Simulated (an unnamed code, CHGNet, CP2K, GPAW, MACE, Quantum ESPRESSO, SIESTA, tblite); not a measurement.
# I-4 (COD entry) Al2CdS4, size series (56 atoms) in GPAW, part 2 of 2

How do the settings of GPAW change the result for I-4 (COD entry) Al2CdS4, size series (56 atoms)? A plane-wave run serves as the yardstick.

Program: GPAW 26.7.0; the method stands at each step. Banners, paths, timers and routine set-up lines are dropped from the logs unmarked, and long logs keep their key lines alone; longer cuts are marked.

So far. Step 3 (PBE, LCAO szp(dzp), h 0.2 Å): Against the first run (7.9 %), the force difference from the reference is 16 %, with 528 basis functions against 792: the smaller basis costs accuracy. Step 4 (PBE, LCAO dzp, h 0.2 Å, other mixer settings): Against the first run (7.9 %), the force difference from the reference is 8.1 % (14 SCF steps against 10): another solver or mixer reaches the same state.

## (5) PBE, LCAO dzp, h 0.25 Å

Method: Kohn-Sham DFT, PBE, PAW, atomic orbitals (dzp).

File run.py:

```python
import numpy as np
from ase.io import read
from gpaw import GPAW, FermiDirac

atoms = read("structure.xyz")
atoms.calc = GPAW(
    mode="lcao",
    basis="dzp",
    h=0.25,
    xc="PBE",
    kpts={"size": (1, 1, 1), "gamma": True},
    occupations=FermiDirac(0.05),
    maxiter=200,
    symmetry={"point_group": False},
    txt="gpaw.txt",
)
energy = atoms.get_potential_energy(force_consistent=True)
forces = atoms.get_forces()
print(f"energy {energy:.6f} eV")
print("forces (eV/A)")
for i, (a, f) in enumerate(zip(atoms, forces)):
    print(f"{i:4d} {a.symbol:2s} {f[0]:10.5f} {f[1]:10.5f} {f[2]:10.5f}")
print(f"Fermi level {atoms.calc.get_fermi_level():.4f} eV")
for k in range(len(atoms.calc.get_ibz_k_points())):
    for s in range(atoms.calc.get_number_of_spins()):
        e = atoms.calc.get_eigenvalues(kpt=k, spin=s)
        n = np.searchsorted(e, atoms.calc.get_fermi_level())
        print(f"k {k} spin {s} levels about the Fermi level:", np.round(e[max(n - 6, 0):n], 4).tolist(), "|", np.round(e[n:n + 6], 4).tolist())
```

File structure.xyz:

```xyz
56
Lattice="11.12800 0.00000 0.00000 0.00000 11.12800 0.00000 0.00000 0.00000 10.32000" Properties=species:S:1:pos:R:3 pbc="T T T"
[... 56 atom lines left out: the same atoms as in the first run ...]
```

Started as:

```
OMP_NUM_THREADS=1 python run.py > output.txt
```

The program printed:

```text
energy -224.410174 eV
forces (eV/A)
   0 Al   -1.16465   -0.77226   -0.73849
   1 Al   -0.84400    0.75385   -0.05411
   2 Al   -0.20482   -0.88500    0.17517
   3 Al   -0.10179   -0.69318    0.30550
   4 Cd   -0.43438    1.49387    0.69801
   5 Cd   -0.39982   -0.41632   -1.14957
   6 S    -2.15450   -0.51352    1.34859
   7 S     0.21813   -0.64475    1.47192
   8 S    -2.47677   -0.86873    1.13253
   9 S     2.22936   -2.17871   -1.27361
  10 S    -0.98185   -0.97476    1.57621
  11 S     2.52440    0.99806    1.87220
[...]
51 S    -0.18639   -1.31700   -0.35278
  52 S    -0.60179   -0.38967    1.63137
  53 S     1.77104    0.44275    1.18992
  54 S     0.07517    1.68903   -0.19531
  55 S    -0.22672   -0.92424   -1.13697
Fermi level 4.5368 eV
k 0 spin 0 levels about the Fermi level: [3.1225, 3.1449, 3.1653, 3.3681, 3.3981, 3.4624] | [5.6003, 6.1688, 6.2643, 6.3659, 6.4661, 6.5083]
```

gpaw.txt:

```text
Input parameters:
  mode=LCAO(),
  basis={'default': 'dzp'},
  h=0.25,
  kpts=MonkhorstPack(size=(1, 1, 1), gamma=True),
  maxiter=200,
  occupations=Occupations(name='fermi-dirac', width=0.05, fixmagmom=False),
  symmetry=Symmetry(point_group=False),
  xc=XC(name='PBE')
[... lines left out ...]
  Fermi-Dirac:
[... lines left out ...]
convergence criteria:
- Maximum [total energy] change in last 3 cyles: 0.0005 eV / valence electron
[... lines left out ...]
Converged in 10 steps
[... lines left out ...]
  Free energy:    -224.410174
[... lines left out ...]
Fermi level: 4.537
[... lines left out ...]
|          0 |        -9.732 |     2.000 |
|        ... |               |           |
|        160 |         3.005 |     2.000 |
|        161 |         3.081 |     2.000 |
[...]
|        175 |         6.854 |     0.000 |
|        ... |               |           |
|        205 |         8.870 |     0.000 |
Gap: 2.138 eV
Transition (v -> c):
  (s=0, k=0, n=167, [0.00, 0.00, 0.00]) -> (s=0, k=0, n=168, [0.00, 0.00, 0.00])
No difference between direct/indirect transitions
```

Numbers from this run, and their distance from the reference:

- r.m.s. force component: 1.292 eV/Å
- r.m.s. difference of force components: 107.1 meV/Å
- longest difference of force vectors: 375.5 meV/Å
- force difference over r.m.s. force: 8.451 %
- slope of forces against the reference's: 1.016
- correlation of force components: 0.9967
- gap (highest filled to lowest empty level): 2.138 eV
- gap difference: -0.0317 eV
- energy less the same-level run's: 97.41 meV/atom
- r.m.s. force difference from the same-level run: 32.17 meV/Å

This is a coarse setting, run to see what it loses.

Against the first run (7.9 %), the force difference from the reference is 8.5 %: the grid matters here.

## (6) Another try, on a changed input

run.py: that of step 5 with these lines changed.

```diff
@@ -8,7 +8,7 @@
     basis="dzp",
-    h=0.25,
-    xc="PBE",
+    h=0.2,
+    xc="PBE96",
     kpts={"size": (1, 1, 1), "gamma": True},
     occupations=FermiDirac(0.05),
-    maxiter=200,
+    maxiter=60,
     symmetry={"point_group": False},
```

structure.xyz is that of step 5.

The program printed:

```text
ValueError: not enough values to unpack (expected 2, got 1)
NameError: Unknown functional: PBE96.
```

gpaw.txt:

```text
Input parameters:
  mode=LCAO(),
  basis={'default': 'dzp'},
  h=0.2,
  kpts=MonkhorstPack(size=(1, 1, 1), gamma=True),
  maxiter=60,
  occupations=Occupations(name='fermi-dirac', width=0.05, fixmagmom=False),
  symmetry=Symmetry(point_group=False),
  xc=XC(name='PBE96')
```

The program stopped at the start. The fault in the input: an unknown functional (functional PBE96).

## (7) The ladder

Differences are against the plane-wave reference, forces as r.m.s. over components; share is that over the reference's r.m.s. force, slope the least-squares factor from reference forces to these. Total energies of different programs have different zeros and aren't compared.

```tsv
run	Δ force, r.m.s. (meV/Å)	share (%)	slope	Δ gap (eV)	cores
reference	-	-	-	-	4
GPAW PBE, LCAO dzp, h 0.2 Å	101	7.93	1.014	-0.0348	1
GPAW PBE, LCAO szp(dzp), h 0.2 Å (coarse)	206	16.3	1.015	-0.105	1
GPAW PBE, LCAO dzp, h 0.2 Å, other mixer settings	103	8.12	1.013	-0.0352	1
GPAW PBE, LCAO dzp, h 0.25 Å (coarse)	107	8.45	1.016	-0.0317	1
```

Rows marked coarse were listed beforehand as settings not expected to be converged; some can still land near the reference.

Within one program, basis, potentials and functional, energies share a zero. Each run against its twin at the usual cutoff or grid and solver:

```tsv
run	twin	Δ energy (meV/atom)	Δ force, r.m.s. (meV/Å)
GPAW PBE, LCAO dzp, h 0.2 Å, other mixer settings	LCAO dzp, h 0.2 Å	-1.0e-4	4.05
GPAW PBE, LCAO dzp, h 0.25 Å	LCAO dzp, h 0.2 Å	97.4	32.2
```

## (8) Summary of results

- nearest in forces: GPAW PBE, LCAO dzp, h 0.2 Å, 7.9 %

In words: The PBE runs in local orbitals, coarse settings apart, differ by 7.9 % (GPAW PBE, LCAO dzp, h 0.2 Å) to 8.1 % (GPAW PBE, LCAO dzp, h 0.2 Å, other mixer settings); basis, grid and potentials can all enter. Runs with settings chosen to be coarse differ by 8.5 % (GPAW PBE, LCAO dzp, h 0.25 Å) to 16 % (GPAW PBE, LCAO szp(dzp), h 0.2 Å), their programs' other errors included. Of the electronic-structure runs, GPAW PBE, LCAO dzp, h 0.2 Å is among the nearest, at 7.9 %. At the same functional, gaps differ from the reference's 2.17 eV by between -0.10 and -0.03 eV. These are spacings on the run's k-points, which needn't hold the band edges. The electronic-structure runs sample only Γ, in a cell whose shortest periodic width is 10 Å.

[Also dropped from logs without a mark: logging warnings of Python, and SIESTA's first energy breakdown and zero terms.]

[Logs are printed without paths, hosts, clocks, repeated set-up lines and the standing remarks that a program may print on its own settings, such as how far it seeks lower states.]

[Hosts, paths, dates, database ids (printed as entryN), source tags and the programs' standing remarks are cut or masked in the printed files.]

[This study's Quantum ESPRESSO runs used version 7.5.]
